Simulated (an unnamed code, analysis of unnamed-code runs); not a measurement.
**Mg_i (4-fold void) in MgB2C2 (Pnnm), charge −1**

Aim: the structure, spin and electronic states of Mg_i (4-fold void) in MgB2C2 (Pnnm) with charge −1. The model is a cell of 60 host atoms with 1 Mg put in.

Method: plane-wave PAW DFT, PBEsol; relaxation and single points of a defect supercell at fixed charge in a uniform background, in the unnamed code.

Most raw output is cut from this account.

**1. The starting structure**

The cell holds 61 atoms: 13 Mg, 24 B and 24 C. Cell: a = 8.528 Å, b = 8.528 Å, c = 8.298 Å, α = 90.0°, β = 90.0°, γ = 65.6°. It derives from MgB2C2 (space group Pnnm). Nearest the centre at fractional (0.250, 0.750, 0.196): Mg61 at 0.00 Å, B31 at 2.07 Å, B29 at 2.07 Å, C16 at 2.07 Å, C14 at 2.07 Å, B11 at 2.38 Å, B9 at 2.38 Å, C37 at 2.51 Å. The cell carries charge −1.

The host's dielectric constants go in as inputs: (10.49, 6.47, 9.36) for the electrons alone, (15.97, 10.30, 13.23) with the ions, from a response run on this crystal (DFPT, PBEsol) at that run's own cell.

The cell's shortest repeat is 8.3 Å.

Spin is on, and the cell's moment is fixed at 1 μB.

**2. Relaxing the atoms, PBEsol**

Random displacements of about 0.05 Å break the site symmetry at the start, so that the relaxation can reach a distorted minimum if there is one. Forces are taken at the zone centre alone. The cell holds 1 electron more than the neutral one, with a uniform background that keeps it neutral on the whole. The electron count is odd, so at least one spin is unpaired; this run locks the moment at 1 μB.

Contents of qm1_M1.relax_smeared/input.yaml:

```yaml
crystal:
  lattice:
    - [4.61713647, 7.17054466, 0.0]
    - [-4.61713647, 7.17054466, 0.0]
    - [0.0, 0.0, 8.29776874]
  atoms:
    - { symbol: Mg, position: [0.0, 0.5, 0.16666667] }
    - { symbol: Mg, position: [0.5, 0.0, 0.16666667] }
    - { symbol: Mg, position: [0.0, 0.0, 0.0] }
    - { symbol: Mg, position: [0.5, 0.5, 0.0] }
    - { symbol: B, position: [0.30686821, 0.42273103, 0.16666667] }
    - { symbol: B, position: [0.80686821, 0.92273103, 0.16666667] }
    - { symbol: B, position: [0.19313179, 0.07726897, 0.16666667] }
    - { symbol: B, position: [0.69313179, 0.57726897, 0.16666667] }
    - { symbol: B, position: [0.42273103, 0.80686821, 0.0] }
    - { symbol: B, position: [0.92273103, 0.30686821, 0.0] }
    - { symbol: B, position: [0.07726897, 0.69313179, 0.0] }
    - { symbol: B, position: [0.57726897, 0.19313179, 0.0] }
    - { symbol: C, position: [0.002565, 0.21825059, 0.16666667] }
    - { symbol: C, position: [0.502565, 0.71825059, 0.16666667] }
    - { symbol: C, position: [0.497435, 0.28174941, 0.16666667] }
    - { symbol: C, position: [0.997435, 0.78174941, 0.16666667] }
    - { symbol: C, position: [0.21825059, 0.502565, 0.0] }
    - { symbol: C, position: [0.71825059, 0.002565, 0.0] }
    - { symbol: C, position: [0.28174941, 0.997435, 0.0] }
    - { symbol: C, position: [0.78174941, 0.497435, 0.0] }
    - { symbol: Mg, position: [0.0, 0.5, 0.5] }
    - { symbol: Mg, position: [0.5, 0.0, 0.5] }
    - { symbol: Mg, position: [0.0, 0.0, 0.33333333] }
    - { symbol: Mg, position: [0.5, 0.5, 0.33333333] }
    - { symbol: B, position: [0.30686821, 0.42273103, 0.5] }
    - { symbol: B, position: [0.80686821, 0.92273103, 0.5] }
    - { symbol: B, position: [0.19313179, 0.07726897, 0.5] }
    - { symbol: B, position: [0.69313179, 0.57726897, 0.5] }
    - { symbol: B, position: [0.42273103, 0.80686821, 0.33333333] }
    - { symbol: B, position: [0.92273103, 0.30686821, 0.33333333] }
    - { symbol: B, position: [0.07726897, 0.69313179, 0.33333333] }
    - { symbol: B, position: [0.57726897, 0.19313179, 0.33333333] }
    - { symbol: C, position: [0.002565, 0.21825059, 0.5] }
    - { symbol: C, position: [0.502565, 0.71825059, 0.5] }
    - { symbol: C, position: [0.497435, 0.28174941, 0.5] }
    - { symbol: C, position: [0.997435, 0.78174941, 0.5] }
    - { symbol: C, position: [0.21825059, 0.502565, 0.33333333] }
    - { symbol: C, position: [0.71825059, 0.002565, 0.33333333] }
    - { symbol: C, position: [0.28174941, 0.997435, 0.33333333] }
    - { symbol: C, position: [0.78174941, 0.497435, 0.33333333] }
    - { symbol: Mg, position: [0.0, 0.5, 0.83333333] }
    - { symbol: Mg, position: [0.5, 0.0, 0.83333333] }
    - { symbol: Mg, position: [0.0, 0.0, 0.66666667] }
    - { symbol: Mg, position: [0.5, 0.5, 0.66666667] }
    - { symbol: B, position: [0.30686821, 0.42273103, 0.83333333] }
    - { symbol: B, position: [0.80686821, 0.92273103, 0.83333333] }
    - { symbol: B, position: [0.19313179, 0.07726897, 0.83333333] }
    - { symbol: B, position: [0.69313179, 0.57726897, 0.83333333] }
    - { symbol: B, position: [0.42273103, 0.80686821, 0.66666667] }
    - { symbol: B, position: [0.92273103, 0.30686821, 0.66666667] }
    - { symbol: B, position: [0.07726897, 0.69313179, 0.66666667] }
    - { symbol: B, position: [0.57726897, 0.19313179, 0.66666667] }
    - { symbol: C, position: [0.002565, 0.21825059, 0.83333333] }
    - { symbol: C, position: [0.502565, 0.71825059, 0.83333333] }
    - { symbol: C, position: [0.497435, 0.28174941, 0.83333333] }
    - { symbol: C, position: [0.997435, 0.78174941, 0.83333333] }
    - { symbol: C, position: [0.21825059, 0.502565, 0.66666667] }
    - { symbol: C, position: [0.71825059, 0.002565, 0.66666667] }
    - { symbol: C, position: [0.28174941, 0.997435, 0.66666667] }
    - { symbol: C, position: [0.78174941, 0.497435, 0.66666667] }
    - { symbol: Mg, position: [0.25, 0.75, 0.196341] }
  host:
    repeats: [1, 1, 3]
    atoms:
      - { symbol: Mg, position: [0.0, 0.5, 0.5] }
      - { symbol: Mg, position: [0.5, 0.0, 0.5] }
      # ... 18 more atoms of the perfect host
total_charge: -1
basis:
  ecutwfc: 420
  xc_grid: 2
hamiltonian:
  xc: pbesol
  pseudopotentials: { kind: paw, paw: { folder: soft_1 }, xc_functional: pbe }
kpoints:
  mp_grid: { grid: [1, 1, 1] }
magnetization:
  spin_polarized: true
  initial_magnetization: 1
  spin_locking: { lock_magnetization: hard }
scf:
  occupations: { method: fermi_dirac, width: 0.01 }
  max_iter: 60
output:
  forces: true
  charged_corrections:
    epsilon: [10.49, 6.47, 9.36]
    static_epsilon: [15.97, 10.3, 13.23]
    defect_position: [0.25, 0.75, 0.196341]
relax:
  f_tol: 0.01
  max_steps: 80
  random_displacement: { amplitude: 0.05, seed: 8479 }
checkpoint:
  write: "../qm1_M1.relax_smeared.run"
  compress: false
  write_wavefunctions: true
  write_every: 100000
```

Command:

```
$ dft run input.yaml --threads 4 --pin off --max-ram 7536MiB --backend cpu --events-out ev --progress --plain --runs-dir out
```

Elapsed: 39 s, on 4 threads of Arm Neoverse V1, shared host; peak memory 0.99 GiB; 2.5 min of CPU time.

Step by step:

```csv
step,energy less that of the first step (eV),largest force component (eV/Å)
1,0.0000,3.2356
2,-2.1821,1.5620
3,-2.8764,0.4147
4,-3.0449,0.1118
5,-3.0525,0.0741
6,-3.0552,0.0250
7,-3.0555,0.0030
```

The atoms that moved most (Å, from the sites as typed, ahead of the random displacement, the mean shift of all atoms taken out):

```csv
atom,dx,dy,dz,length
Mg24,0.251,0.109,0.044,0.277
Mg23,-0.251,-0.109,0.044,0.277
Mg3,-0.251,-0.109,-0.036,0.276
Mg4,0.251,0.108,-0.036,0.276
Mg61,0.000,0.000,-0.242,0.242
B6,0.023,-0.151,0.004,0.153
B8,-0.023,0.151,0.004,0.153
B26,0.036,-0.141,0.014,0.146
```

The largest force component ends at 0.0030 eV/Å, within the tolerance of 0.01 eV/Å. The energy fell by 3.06 eV, counted from the randomly displaced start.

Neighbours of Mg61 at the end:

```csv
atom,distance (Å)
C16,2.119
C14,2.119
B31,2.267
B29,2.267
B11,2.268
B9,2.268
C37,2.599
C39,2.599
C17,2.599
C19,2.599
B5,2.622
B7,2.622
```

**3. Single point**

This run also reports how far each state near the gap is spread, and the spin density at the nuclei.

Contents of qm1_M1.point/input.yaml:

```yaml
crystal:
  checkpoint: "../qm1_M1.relax_smeared.run"
  host: checkpoint
total_charge: -1
basis:
  ecutwfc: 420
  xc_grid: 2
hamiltonian:
  xc: pbesol
  pseudopotentials: { kind: paw, paw: { folder: soft_1 }, xc_functional: pbe }
kpoints:
  mp_grid: { grid: [1, 1, 1] }
magnetization:
  spin_polarized: true
  initial_magnetization: 1
  spin_locking: { lock_magnetization: hard }
scf:
  occupations: { method: fermi_dirac, width: 0.01 }
  max_iter: 60
output:
  forces: true
  eigenvalues: true
  charged_corrections:
    epsilon: [10.49, 6.47, 9.36]
    static_epsilon: [15.97, 10.3, 13.23]
    defect_position: [0.25, 0.75, 0.196341]
  eigenstates: { localisation: true }
  populations: true
  efg: {}
  band_densities: [{ bands: [v1, v1] }, { bands: [c1, c1] }]
  write_density: true
  write_potential: true
  volumetric_format: npy
  elf: true
checkpoint:
  read: "../qm1_M1.relax_smeared.run"
  write: "../qm1_M1.point.run"
  compress: false
  write_wavefunctions: false
  write_every: 100000
```

It took 10 s on 4 threads; peak memory 0.9 GiB.

States next to the filling edge at the first k-point, on the run's own zero (eigenstates.tsv). The participation number counts the atoms that a state is spread over, of 61; bands count from 0.

```csv
spin,band,energy (eV),occupation,participation,largest share on,share
down,143,7.262,1.00,33.4,C54,0.05
down,144,7.416,1.00,46.9,C58,0.04
down,145,7.896,1.00,46.2,C35,0.03
down,146,7.968,1.00,46.0,C60,0.03
down,147,8.505,1.00,44.4,C58,0.03
down,148,9.469,1.00,34.8,B45,0.04
down,149,9.622,0.00,32.4,B6,0.07
down,150,10.167,0.00,42.5,B50,0.05
down,151,10.579,0.00,43.9,Mg61,0.06
down,152,10.858,0.00,30.1,B9,0.06
down,153,11.004,0.00,31.8,B5,0.07
up,144,7.408,1.00,46.4,C58,0.04
up,145,7.885,1.00,46.2,C35,0.03
up,146,7.957,1.00,46.0,C60,0.03
up,147,8.498,1.00,44.4,C58,0.03
up,148,9.416,1.00,34.9,B45,0.04
up,149,9.432,1.00,32.2,B6,0.07
up,150,10.105,0.00,41.6,B50,0.05
up,151,10.541,0.00,44.0,Mg61,0.06
up,152,10.813,0.00,30.0,B9,0.06
up,153,10.873,0.00,31.4,B5,0.07
up,154,11.016,0.00,33.6,B10,0.06
```

Under PBEsol at the zone centre alone, the highest filled state is spin down, spread over 35 of 61 atoms, and the lowest empty one, 0.15 eV above it, is spin down, spread over 32 of 61 atoms.

Löwdin populations of the atoms near the centre, and their excess over far atoms of the same element, which can also hold differences between inequivalent host sites (the log counts sites from 0):

```csv
atom,distance from the centre (Å),electrons,excess
Mg61,0.24,8.338,0.010
B29,2.12,3.371,0.161
B31,2.12,3.371,0.161
C14,2.13,4.676,0.038
C16,2.14,4.676,0.038
B9,2.43,3.370,0.160
B11,2.43,3.370,0.160
C37,2.48,4.615,-0.023
```

The atoms' spheres hold 0.26 of the 1 μB, none over 0.03 μB.

Isotropic hyperfine couplings from the contact spin densities (Fermi contact term with core polarisation, no dipolar part), the largest:

```csv
atom,isotope,distance from the centre (Å),contact spin density (e/Å³),A (MHz)
Mg61,25Mg,0.24,0.476,-19.3
B6,11B,3.52,0.0285,6.0
B8,11B,3.52,0.0285,6.0
C14,13C,2.13,-0.0293,-4.9
C16,13C,2.14,-0.0293,-4.9
C38,13C,4.32,-0.0249,-4.2
C40,13C,4.31,-0.0249,-4.2
C18,13C,4.47,-0.0248,-4.1
C20,13C,4.46,-0.0248,-4.1
C17,13C,2.73,-0.0246,-4.1
```

Spin density in the ab plane at fractional z = 0.196, through the centre, with atoms of Mg and B and C within 0.45 Å of it.

Ten even steps from '_' (-0.40 × 1e-2 e/Å³) to '@' (4.26 × 1e-2 e/Å³), each cell a mean:
```
__....::----::..______..__..........--##++::....
______....::............____....::----====::..__
__________....__..........__..::--++%%**::..____
____....__________....::..__..::--++%%@@++..____
____......__________..::..____..--==++**++::____
______..............__....____::--======--..____
::..____............________..--++++==--::..____
::::..__________......______..--##%%**==::..__..
..::....______________________..**@@%%==::..____
..................__________..::--==++--::....__
__....__....::--::....____..::==##++..........__
__________..--++++::..........--++++::..________
____..........++##==::..____....::--::..________
..__..::::--==------..__________................
..__..::--++##%%==..____________________........
..__....--==**##**::____..............____..::::
..__....::--==++==::____................____..--
..__..::::------::..____..____............____::
____..::====----::..__..::::____..............__
..__..==****==--::..__..::::..____..............
____..--%%%%**==::..____..::....________........
____..::==**++--::....__................________
__..::++++::::::......__............::::....____
....::==##==..____________________..--==--......
```
Columns run along a (8.5 Å), rows up along b (8.5 Å). Atoms in or near the plane, at fractional coordinates: Mg at (0.01, 0.49), Mg at (0.49, 0.01), B at (0.32, 0.42), B at (0.80, 0.91), B at (0.18, 0.08), B at (0.70, 0.59), C at (0.99, 0.22), C at (0.51, 0.73), C at (0.51, 0.28), C at (0.99, 0.77), Mg at (0.25, 0.75).

ELF in the ab plane at fractional z = 0.196, through the centre, with atoms of Mg and B and C within 0.45 Å of it. It is the smooth field of the valence electrons, not physical close to the nuclei.

Values, 13 rows by 16 columns, each cell a mean:
```
0.33 0.27 0.33 0.43 0.36 0.18 0.08 0.16 0.25 0.10 0.34 0.60 0.41 0.34 0.51 0.44
0.66 0.45 0.12 0.10 0.10 0.11 0.24 0.40 0.29 0.11 0.20 0.48 0.32 0.37 0.79 0.74
0.49 0.65 0.17 0.28 0.22 0.16 0.59 0.71 0.67 0.53 0.21 0.17 0.30 0.56 0.81 0.52
0.64 0.70 0.29 0.21 0.28 0.18 0.53 0.60 0.37 0.76 0.63 0.32 0.18 0.19 0.49 0.65
0.50 0.40 0.17 0.08 0.11 0.08 0.34 0.65 0.69 0.83 0.62 0.29 0.46 0.25 0.13 0.32
0.17 0.09 0.12 0.25 0.37 0.32 0.26 0.35 0.48 0.57 0.42 0.27 0.57 0.47 0.10 0.18
0.26 0.19 0.20 0.52 0.55 0.42 0.42 0.34 0.22 0.23 0.34 0.45 0.49 0.33 0.11 0.25
0.20 0.15 0.15 0.54 0.43 0.17 0.61 0.70 0.58 0.36 0.15 0.13 0.13 0.11 0.13 0.14
0.49 0.23 0.11 0.26 0.40 0.48 0.82 0.74 0.61 0.68 0.34 0.06 0.05 0.22 0.51 0.63
0.57 0.63 0.35 0.14 0.14 0.31 0.62 0.63 0.42 0.70 0.53 0.12 0.06 0.38 0.71 0.56
0.58 0.83 0.62 0.39 0.27 0.13 0.22 0.51 0.67 0.65 0.38 0.10 0.04 0.24 0.63 0.61
0.72 0.75 0.33 0.30 0.55 0.27 0.07 0.17 0.18 0.19 0.12 0.10 0.10 0.12 0.32 0.59
0.35 0.46 0.38 0.45 0.59 0.35 0.13 0.29 0.26 0.09 0.22 0.38 0.43 0.33 0.22 0.21
```
Columns run along a (8.5 Å), rows up along b (8.5 Å). Atoms in or near the plane, at fractional coordinates: Mg at (0.01, 0.49), Mg at (0.49, 0.01), B at (0.32, 0.42), B at (0.80, 0.91), B at (0.18, 0.08), B at (0.70, 0.59), C at (0.99, 0.22), C at (0.51, 0.73), C at (0.51, 0.28), C at (0.99, 0.77), Mg at (0.25, 0.75).

(Part 1 of 2 ends here.)

[Logs are printed without paths, hosts, clocks, repeated set-up lines and the standing remarks that a program may print on its own settings, such as how far it seeks lower states.]

[Hosts, paths, dates, database ids (printed as entryN), source tags and the programs' standing remarks are cut or masked in the printed files.]

[A defect's name tells the site on which it was built; relaxed atoms can leave that site.]

[For some hosts the program warned that the k-mesh of the response run may be too coarse for force constants and the static dielectric constant; such warnings are not shown here.]
